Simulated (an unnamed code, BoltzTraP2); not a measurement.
# KCl: band edges, effective masses and transport

Aim: where do the bands of KCl have their extrema, how heavy are electrons and holes, and what Seebeck coefficient follows?

Method: DFT LDA, scalar-relativistic, plane waves, PAW, in the unnamed code.

### 1. Set-up

Symmetry: Pm-3m, No. 221, cubic system. The conventional cell has a = 3.839 Å, b = 3.839 Å, c = 3.839 Å, α = 90.00°, β = 90.00°, γ = 90.00°. Nearest to K lie 8 Cl at 3.32 Å. Nearest to Cl lie 8 K at 3.32 Å. Farther neighbours and most contacts between anions are not listed.

### 2. A first look on a coarse mesh

A cheap first run: it tells metal from semiconductor and sets the mesh and the occupations of what follows.

File input.yaml:

```yaml
crystal:
  lattice:
    - [3.839196, 0.0, 0.0]
    - [0.0, 3.839196, 0.0]
    - [0.0, 0.0, 3.839196]
  atoms:
    - { symbol: K, position: [0.0, 0.0, 0.0] }
    - { symbol: Cl, position: [0.5, 0.5, 0.5] }
kpoints:
  mp_grid: { grid: [6, 6, 6] }
hamiltonian:
  xc: lda
scf:
  occupations: { method: gaussian, width: 0.1 }
output:
  forces: true
  stress: true
  eigenvalues: true
```

Launch:

```sh
dft run input.yaml --threads 2 --pin off --max-ram 5120MiB --backend cpu --events-out ev --progress --plain --runs-dir out
```

Numbers of over 12 decimals in the logs are rounded to 6 here.

Log:

```text
Engine: dft, aarch64-unknown-linux-gnu
Pseudopotentials: kind: paw
Pseudopotential: K, paw, valence charge 9, recommended cutoff 420 eV (normal), K.paw
Pseudopotential: Cl, paw, valence charge 7, recommended cutoff 420 eV (normal), Cl.paw
Functional definition: SPW92
  exchange = slater_x
  correlation = pw_c
Crystal: 2 atoms, lattice volume = 56.588 Å³
Basis set: ecut = 420 eV, 1141 PW (Γ)
Bands: 12, of which v1, the nominal top of the filled ones, is band 8 counted from 1 (7 counted from 0)
Symmetry: 48 space group operations
Space group: Pm-3m (ITA 221), of the structure as read, at distance tolerance 3.8e-5 Å
k-points: 20 of 216
Non-local potential: K, projectors of the file, l = 0: 3, l = 1: 2, l = 2: 2
Non-local potential: Cl, projectors of the file, l = 0: 2, l = 1: 2, l = 2: 2
PAW form: soft (Blöchl's): semilocal exchange-correlation on the pseudo side does not see the compensation charge
PAW frozen core: K, regenerated for the run's functional, and the local potential with it (the file was generated under x = pbe(κ = 0.804, μ = 0.219515), c = pbe(β = 0.066725))
PAW frozen core: Cl, regenerated for the run's functional, and the local potential with it (the file was generated under x = pbe(κ = 0.804, μ = 0.219515), c = pbe(β = 0.066725))
PAW one-centre angular grid: K, 110 points (default); XC on 64 Gauss nodes
PAW one-centre angular grid: Cl, 110 points (default); XC on 64 Gauss nodes
Initial density: superposition of atomic densities (neutral atoms: chi_scale 0, normalization atom), corrected by the library's trained network
Initial wavefunctions: pseudopotential atomic-orbital guess
Functional: x = slater, c = lda
SCF iter   1: F=—  HF=-2544.142203 eV  |F-HF|=—  |Δ(HF+E_count)|=         —  Δρ=6.75e-3  dr2=2.73e-2  ethr=1.77e-3  ⟨swp⟩=5.7  Hψ=1469  notcnv=0
preconditioner: auto → none  [insulator: Δε(μ)=4.224 eV  Ē_g=14.818 eV  σ=0.100 eV  W_gap=1.00  n_scr=6 (ndim 8)  ℏωp=18.5 eV  f_vac=0.011  D(μ)=0.00/eV (n_scr^D=0)  ε∞_Penn≈2.6]
SCF iter   2: F=—  HF=-2544.133303 eV  |F-HF|=—  |Δ(HF+E_count)|=   8.90e-3  Δρ=3.04e-3  dr2=2.33e-3  ethr=1.71e-4  ⟨swp⟩=2.0  Hψ=454  notcnv=0
SCF iter   3: F=—  HF=-2544.132609 eV  |F-HF|=—  |Δ(HF+E_count)|=   6.94e-4  Δρ=1.21e-3  dr2=4.13e-4  ethr=1.46e-5  ⟨swp⟩=2.2  Hψ=314  notcnv=0
SCF iter   4: F=—  HF=-2544.132481 eV  |F-HF|=—  |Δ(HF+E_count)|=   1.28e-4  Δρ=7.41e-5  dr2=2.55e-6  ethr=2.58e-6  ⟨swp⟩=1.6  Hψ=326  notcnv=0
SCF iter   5: F=—  HF=-2544.132481 eV  |F-HF|=—  |Δ(HF+E_count)|=   4.94e-7  Δρ=1.53e-5  dr2=2.90e-8  ethr=1.59e-8  ⟨swp⟩=2.1  Hψ=388  notcnv=0
SCF iter   6: F=-2544.132481 eV  HF=-2544.132481 eV  |F-HF|=1.72e-9  |Δ(HF+E_count)|=   5.93e-9  Δρ=1.59e-6  dr2=2.35e-9  ethr=1.81e-10  ⟨swp⟩=2.2  Hψ=787  notcnv=0
SCF 1 converged in 6 iterations: F = -2544.132481 eV  dr2 = 2.35e-9
  greatest PAW one-centre occupation: 0.985 electrons in one spin orbital (limit 2), on the K atom at site 0 (counted from 0), in its partial waves of l = 0
SCF converged after 6 iterations
Free energy (F): -2544.132481 eV
Harris-Foulkes:  -2544.132481 eV  (|F-HF|=1.72e-9)
Internal energy: -2544.132481 eV  (E = F + TS)
E sigma→0 (E₀):  -2544.132481 eV
Fermi energy:    4.052223 eV
--- Per-component energies (eV) ---
  E_band       = -123.424383
  E_kinetic    = 414.091367
  E_local      = -762.971749  (includes V_loc(G=0)·N_el)
  E_nonlocal   = 45.420838
  E_hartree    = 246.800021
  E_xc         = -238.877842
  E_vxc        = -284.974570  (∫ρ·V_xc dr)
  E_paw        = -1367.831757  (= ΣΔE_a)
  E_vpaw       = -28.591220  (= ΣTr[D̂ρ^β])
  E_aug_tail   = 0.000096  (compensation charges beyond the density's cutoff)
  E_ewald      = -881.211446
  E_core_change = 0.447992  (= ΣΔE_core)
  E_smearing   = -0.000000  (= −TS)
  E_closure    = 0.000000  (closes the sum)
  Σ components = -2544.132481   (vs F -2544.132481, Δ=0.00e0)
--- Forces (eV/Å), atoms counted from 1 ---
  atom   1  K      0.00000000     0.00000000    -0.00000000
  atom   2  Cl    -0.00000000    -0.00000000     0.00000000
  max |Σ_I F_I| component: 1.04e-30 eV/Å
--- Stress (GPa, compression-positive) ---
       -3.149858       0.000000       0.000000
        0.000000      -3.149858       0.000000
        0.000000       0.000000      -3.149858
  P = ⅓ Tr σ = -3.1499 GPa (-31.499 kbar)
--- Band table (eV; the first three rows and the last of 20) ---
  k-point 0: bands = [... 4 lower, -9.4340, 1.6583, 1.6583, 1.6583, 6.2322, 8.1109, 8.1109, 12.2831]
  k-point 1: bands = [... 4 lower, -9.4029, 1.1475, 1.6560, 1.6560, 6.8634, 8.3367, 8.6529, 12.1778]
  k-point 2: bands = [... 4 lower, -9.3323, 0.3534, 1.6505, 1.6505, 8.1579, 8.9532, 9.6425, 12.0826]
  k-point 19: bands = [... 4 lower, -9.6151, 0.5028, 0.5028, 0.5028, 10.2729, 10.2729, 10.2729, 11.5105]
```

The job ended after 0.54 s (2 threads of Arm Neoverse V1, shared host; peak memory 0.26 GiB).

This step gave:

```yaml
free_energy: -2544.1325 eV
pressure: -3.150 GPa
energy_per_atom: -1272.0662 eV
volume_per_atom: 28.29 Å³
vbm_k: 0, -0.5, -0.5
cbm_k: 0, 0, 0
gap_on_the_ground_state_mesh: 4.362 eV
direct_gap_on_the_ground_state_mesh: 4.574 eV
```

The cell starts stretched (-3.1 GPa), and the mesh shows a gap of 4.36 eV.

### 3. Relaxing the structure

Band edges move by tens of meV for each per cent of volume, so cell and ions are relaxed before anything is read from the bands.

input.yaml, the sections that differ from step 2:

```yaml
scf:
  occupations: { method: gaussian, width: 0.02 }
output:
  forces: true
  stress: true
  eigenvalues: true
  write_density: true
  write_potential: true
  elf: true
  volumetric_format: npy
relax:
  adjacent_minimum: "off"
  f_tol: 0.005
  max_steps: 80
  cell: { stress_tol: 0.05 }
# crystal, kpoints, hamiltonian: as in step 2
```

Log:

```text
[...]
Crystal: 2 atoms, lattice volume = 56.588 Å³
Basis set: ecut = 420 eV, 1141 PW (Γ)
Bands: 12, of which v1, the nominal top of the filled ones, is band 8 counted from 1 (7 counted from 0)
Symmetry: 48 space group operations
[...]
k-points: 20 of 216
[...]
SCF iter   1: F=—  HF=-2544.142318 eV  |F-HF|=—  |Δ(HF+E_count)|=         —  Δρ=6.76e-3  dr2=2.75e-2  ethr=1.77e-3  ⟨swp⟩=6.5  Hψ=1574  notcnv=0
[...]
SCF iter   6: F=-2544.132481 eV  HF=-2544.132481 eV  |F-HF|=1.73e-9  |Δ(HF+E_count)|=   6.38e-9  Δρ=1.67e-6  dr2=2.46e-9  ethr=1.65e-10  ⟨swp⟩=5.1  Hψ=1259  notcnv=0
SCF 1 converged in 6 iterations: F = -2544.132481 eV  dr2 = 2.46e-9
[...]
relax step   1: F+E_penalty+E_count = -2544.13248053 eV  Δ(F+E_penalty+E_count) = +0.000e0 eV  max|allowed force component| = 1.055e-29 eV/Å  Δτ_max = 0.0000 Å  P = -3.150 GPa  Ω = 56.588 Å³  (6 SCF iters, dr2 threshold 1.00e-7 eV, accepted)
Crystal: 2 atoms, lattice volume = 52.452 Å³
Basis set: ecut = 420 eV, 1021 PW (Γ)
[...]
iter 1 solved again at ethr=3.01e-5 eV; its pass at ethr=3.10e-3 eV (dr2=4.82e-3 eV) is discarded
[...]
SCF iter   5: F=-2544.200717 eV  HF=-2544.200717 eV  |F-HF|=2.13e-8  |Δ(HF+E_count)|=   9.86e-7  Δρ=1.25e-5  dr2=4.25e-8  ethr=1.25e-9  ⟨swp⟩=6.8  Hψ=1652  notcnv=0
SCF 2 converged in 5 iterations: F = -2544.200717 eV  dr2 = 4.25e-8
relax step   2: F+E_penalty+E_count = -2544.20071734 eV  Δ(F+E_penalty+E_count) = -6.824e-2 eV  max|allowed force component| = 1.775e-30 eV/Å  Δτ_max = 0.0000 Å  P = -2.031 GPa  Ω = 52.452 Å³  energy of the carried Pulay correction = +9.350e-5 eV  (5 SCF iters, dr2 threshold 2.00e-7 eV, accepted)
Crystal: 2 atoms, lattice volume = 46.321 Å³
Basis set: ecut = 420 eV, 925 PW (Γ)
[...]
SCF iter   6: F=-2544.224882 eV  HF=-2544.224882 eV  |F-HF|=5.34e-10  |Δ(HF+E_count)|=   1.05e-8  Δρ=2.63e-6  dr2=2.31e-9  ethr=1.25e-9  ⟨swp⟩=8.4  Hψ=1601  notcnv=0
SCF 3 converged in 6 iterations: F = -2544.224882 eV  dr2 = 2.31e-9
relax step   3: F+E_penalty+E_count = -2544.22488219 eV  Δ(F+E_penalty+E_count) = -2.416e-2 eV  max|allowed force component| = 2.827e-30 eV/Å  Δτ_max = 0.0000 Å  P = +1.180 GPa  Ω = 46.321 Å³  energy of the carried Pulay correction = +2.460e-4 eV  (6 SCF iters, dr2 threshold 2.00e-7 eV, accepted)
[...]
relax step   4: F+E_penalty+E_count = -2544.23086601 eV  Δ(F+E_penalty+E_count) = -5.984e-3 eV  max|allowed force component| = 5.670e-31 eV/Å  Δτ_max = 0.0000 Å  P = -0.190 GPa  Ω = 48.400 Å³  energy of the carried Pulay correction = +1.923e-4 eV  (5 SCF iters, dr2 threshold 2.00e-7 eV, accepted)
[...]
relax step   5: F+E_penalty+E_count = -2544.23106647 eV  Δ(F+E_penalty+E_count) = -2.005e-4 eV  max|allowed force component| = 9.368e-31 eV/Å  Δτ_max = 0.0000 Å  P = -0.009 GPa  Ω = 48.093 Å³  energy of the carried Pulay correction = +2.001e-4 eV  (4 SCF iters, dr2 threshold 9.07e-8 eV, accepted)
[...]
SCF iter   5: F=-2544.230918 eV  HF=-2544.230918 eV  |F-HF|=4.55e-13  |Δ(HF+E_count)|=  1.64e-11  Δρ=2.01e-7  dr2=4.66e-12  ethr=1.00e-12  ⟨swp⟩=5.2  Hψ=946  notcnv=0
SCF 6 converged in 5 iterations: F = -2544.230918 eV  dr2 = 4.66e-12
relax step   6: F+E_penalty+E_count = -2544.23091823 eV  Δ(F+E_penalty+E_count) = +1.482e-4 eV  max|allowed force component| = 1.397e-31 eV/Å  Δτ_max = 0.0000 Å  P = -0.010 GPa  Ω = 48.093 Å³  stress off target by 1.03e-2 GPa  SCF on the basis re-selected at this cell (its energy is not comparable with the rows above)  (5 SCF iters)
basis re-selected at this cell: Δ(F+E_penalty+E_count) = +1.482e-4 eV, ΔP = -0.001 GPa vs the last step (what re-selecting the basis moved, of the pressure what is left beyond the Pulay correction that the steps carried, after the strain that the cell walked since its last selection, with what the two solves' SCF thresholds leave and, on support functions, any second-order correction that the steps lacked; it is no measure of the basis error at this ecutwfc). The dense FFT grid was sized anew with the basis: this SCF ran on 25×25×25 points, the steps before it on 27×27×27, so part of this shift can come from that change (see relax.cell in the input reference). [rest of the remark cut]
SCF converged after 5 iterations
Free energy (F): -2544.230918 eV
[...]
Internal energy: -2544.230918 eV  (E = F + TS)
E sigma→0 (E₀):  -2544.230918 eV
Fermi energy:    5.847446 eV
[...]
--- Stress (GPa, compression-positive) ---
       -0.010299      -0.000000       0.000000
       -0.000000      -0.010299       0.000000
        0.000000       0.000000      -0.010299
  P = ⅓ Tr σ = -0.0103 GPa (-0.103 kbar)
--- Band table (eV; the first three rows and the last of 20) ---
  k-point 0: bands = [... 4 lower, -7.7559, 3.0499, 3.0499, 3.0499, 8.4065, 9.3152, 9.3152, 14.0948]
  k-point 1: bands = [... 4 lower, -7.7160, 2.3938, 3.0329, 3.0329, 9.1049, 9.5742, 10.0650, 14.0018]
  k-point 2: bands = [... 4 lower, -7.6155, 1.3844, 2.9965, 2.9965, 10.2926, 10.4755, 11.5496, 13.9781]
  k-point 19: bands = [... 4 lower, -8.0409, 1.4778, 1.4778, 1.4778, 12.2206, 12.2206, 12.2206, 13.6664]
--- Relaxed structure (5 steps of the walk, 5 accepted, 1 SCFs on fresh bases) ---
  F+E_penalty+E_count = -2544.23091823 eV   max|allowed force component| = 1.397e-31 eV/Å   (the final SCF, on the basis selected at the relaxed cell)
  cell:  # Å, volume = 48.0927 Å³
    - [3.636579, 0, 0]
    - [0, 3.636579, 0]
    - [0, 0, 3.636579]
  atoms:
    - { symbol: K, position: [0, 0, 0] }
    - { symbol: Cl, position: [0.5, 0.5, 0.5] }
```

It took 3.5 s on 2 threads; peak memory 0.29 GiB.

Step by step:

```
step  energy less that of the first step (eV)  largest force component (eV/Å)  pressure (GPa)  volume (Å³)
   1                                   0.0000                          0.0000           -3.15        56.59
   2                                  -0.0682                          0.0000           -2.03        52.45
   3                                  -0.0924                          0.0000            1.18        46.32
   4                                  -0.0984                          0.0000           -0.19        48.40
   5                                  -0.0986                          0.0000           -0.01        48.09
  6*                                  -0.0984                          0.0000           -0.01        48.09
```

Relaxation steps marked * repeat the geometry before them on a plane-wave basis chosen anew for their cell, so energy and pressure can jump there.

The run keeps the 48 symmetry operations that it works with, so distortions that break them were not tested.

```
conventional cell, symmetrised  before  after   change
                         a (Å)   3.839  3.637   -5.3 %
                         b (Å)   3.839  3.637   -5.3 %
                         c (Å)   3.839  3.637   -5.3 %
              volume (Å³/atom)   28.29  24.05  -15.0 %
```

The relaxed structure:

```xyz
2
Lattice="3.6366 0.0000 0.0000 0.0000 3.6366 0.0000 0.0000 0.0000 3.6366" Properties=species:S:1:pos:R:3 pbc="T T T"
K     0.0000    0.0000    0.0000
Cl    1.8183    1.8183    1.8183
```

Numbers from this step:

```
free energy                         : -2544.2309 eV
pressure                            : -0.01030 GPa
energy per atom                     : -1272.1155 eV
volume per atom                     : 24.05 Å³
gap on the ground-state mesh        : 5.118 eV
direct gap on the ground-state mesh : 5.357 eV
```

ELF in the ac plane at fractional y = 0.500, with atoms of Cl within 0.2 Å of it. It is the smooth field of the valence electrons, not physical close to the nuclei.

Ten even steps from '_' (0.01) to '@' (0.87), each cell a mean:
```
__________..........________
______..--++++**++==--..____
____..++##%%@@@@%%%%**--..__
__..==##@@@@@@@@@@@@@@**--__
__..++%%@@@@@@@@@@@@@@%%==..
__::**@@@@@@##**%%@@@@%%++..
__::##@@@@%%++--**@@@@@@**..
__::**@@@@@@**++##@@@@@@++..
__::**@@@@@@@@%%@@@@@@%%++..
__..==%%@@@@@@@@@@@@@@##--__
____::**%%@@@@@@@@%%##++..__
______::==****##**++==..____
________..::::::::....______
____________________________
```
Columns run along a (3.6 Å), rows up along c (3.6 Å). Atoms in or near the plane, at fractional coordinates: Cl at (0.50, 0.50).

Electrostatic potential energy in the ac plane at fractional y = 0.500, with atoms of Cl within 0.2 Å of it. With pseudopotentials it is smooth inside the atoms' cores, unlike the true potential.

Ten even steps from '0' (-49 eV) to '9' (10 eV), each cell a mean:
```
99999999999999
99999999999999
99999999999999
99999876789999
99998532368999
99986200137999
99985100026999
99986200037999
99997421258999
99999765689999
99999988899999
99999999999999
99999999999999
99999999999999
```
Columns run along a (3.6 Å; values clipped at the 3rd and 97th percentile), rows up along c (3.6 Å). Atoms in or near the plane, at fractional coordinates: Cl at (0.50, 0.50).

Valence density in the ac plane at fractional y = 0.500, with atoms of Cl within 0.2 Å of it. It is the smooth field of the valence electrons, not physical close to the nuclei.

Ten even steps from '_' (0.0 e/Å³) to '@' (1.7 e/Å³), each cell a mean:
```
____________________________
____________________________
__________..::::::..________
______..::--++**++--..______
______..==##@@@@@@**--..____
______::**@@%%**@@@@++::____
____..--##@@==..**@@**::____
____..::**@@##==%%@@++::____
______::==%%@@@@@@##--..____
______..::==**##**==::______
________..::::--::....______
____________....____________
____________________________
____________________________
```
Columns run along a (3.6 Å), rows up along c (3.6 Å). Atoms in or near the plane, at fractional coordinates: Cl at (0.50, 0.50).

### 4. Relaxation

This relaxation starts from the cell in which the run before ended, with a plane-wave basis chosen for that cell.

input.yaml, the sections that differ from step 3:

```yaml
crystal:
  lattice:
    - [3.6365785285, 0.0, 0.0]
    - [0.0, 3.6365785285, 0.0]
    - [0.0, 0.0, 3.6365785285]
  atoms:
    - { symbol: K, position: [0.0, 0.0, 0.0] }
    - { symbol: Cl, position: [0.5, 0.5, 0.5] }
output:
  forces: true
  stress: true
  eigenvalues: true
# kpoints, hamiltonian, scf, relax: as in step 3
```

Log:

```text
[...]
Crystal: 2 atoms, lattice volume = 48.093 Å³
Basis set: ecut = 420 eV, 925 PW (Γ)
Bands: 12, of which v1, the nominal top of the filled ones, is band 8 counted from 1 (7 counted from 0)
Symmetry: 48 space group operations
[...]
k-points: 20 of 216
[...]
k-point 19: bands = [... 4 lower, -8.0409, 1.4778, 1.4778, 1.4778, 12.2206, 12.2206, 12.2206, 13.6664]
--- Relaxed structure (1 steps of the walk, 1 accepted, 1 SCFs on fresh bases) ---
[...]
cell:  # Å, volume = 48.0927 Å³
    - [3.6365785285, 0.0, 0.0]
    - [0.0, 3.6365785285, 0.0]
    - [0.0, 0.0, 3.6365785285]
  atoms:
    - { symbol: K, position: [0.0, 0.0, 0.0] }
    - { symbol: Cl, position: [0.5, 0.5, 0.5] }
[key lines of the parts left out:]
SCF converged after 4 iterations
Free energy (F): -2544.230918 eV
Fermi energy:    5.847446 eV
P = ⅓ Tr σ = -0.0103 GPa (-0.103 kbar)
```

It took 1.1 s on 2 threads; peak memory 0.27 GiB.

Little changed from the start: no atom moved by 0.005 Å and no cell edge by 0.1 %.

### 5. Tight relaxation

The runs that follow take small differences, which need a base closer to rest than an ordinary relaxation gives.

input.yaml, the sections that differ from step 4:

```yaml
scf:
  occupations: { method: fixed }
relax:
  adjacent_minimum: "off"
  f_tol: 0.001
  max_steps: 60
  cell: { stress_tol: 0.01 }
# crystal, kpoints, hamiltonian, output: as in step 4
```

Log:

```text
[...]
Crystal: 2 atoms, lattice volume = 48.093 Å³
Basis set: ecut = 420 eV, 925 PW (Γ)
Bands: 12, of which v1, the nominal top of the filled ones, is band 8 counted from 1 (7 counted from 0)
Symmetry: 48 space group operations
[...]
k-points: 20 of 216
[...]
k-point 19: bands = [... 4 lower, -8.0385, 1.4793, 1.4793, 1.4793, 12.2237, 12.2237, 12.2237, 13.6698]
--- Relaxed structure (2 steps of the walk, 2 accepted, 1 SCFs on fresh bases) ---
[...]
cell:  # Å, volume = 48.0814 Å³
    - [3.636293, 0, 0]
    - [0, 3.636293, 0.0]
    - [0, 0, 3.636293]
  atoms:
    - { symbol: K, position: [0, 0, 0] }
    - { symbol: Cl, position: [0.5, 0.5, 0.5] }
[key lines of the parts left out:]
SCF converged after 7 iterations
Free energy (F): -2544.230919 eV
Fermi energy:    3.290625 eV
P = ⅓ Tr σ = -0.0035 GPa (-0.035 kbar)
```

It took 2 s on 2 threads; peak memory 0.27 GiB; 3.3 s of CPU time.

Little changed from the start: no atom moved by 0.005 Å and no cell edge by 0.1 %.

A gap read on the k-mesh alone can miss the band edges.

Numbers from this step:

| Property | Result |
| --- | --- |
| pressure | -0.003500 GPa |
| volume per atom | 24.04 Å³ |
| gap on the ground-state mesh | 5.119 eV |
| direct gap on the ground-state mesh | 5.358 eV |

[end of part 1 of 4]

[Launcher and loader lines and one remark on files are left out of these logs.]

[Logs are printed without paths, hosts, clocks, repeated set-up lines and the standing remarks that a program may print on its own settings, such as how far it seeks lower states.]

[Hosts, paths, dates, database ids (printed as entryN), source tags and the programs' standing remarks are cut or masked in the printed files.]
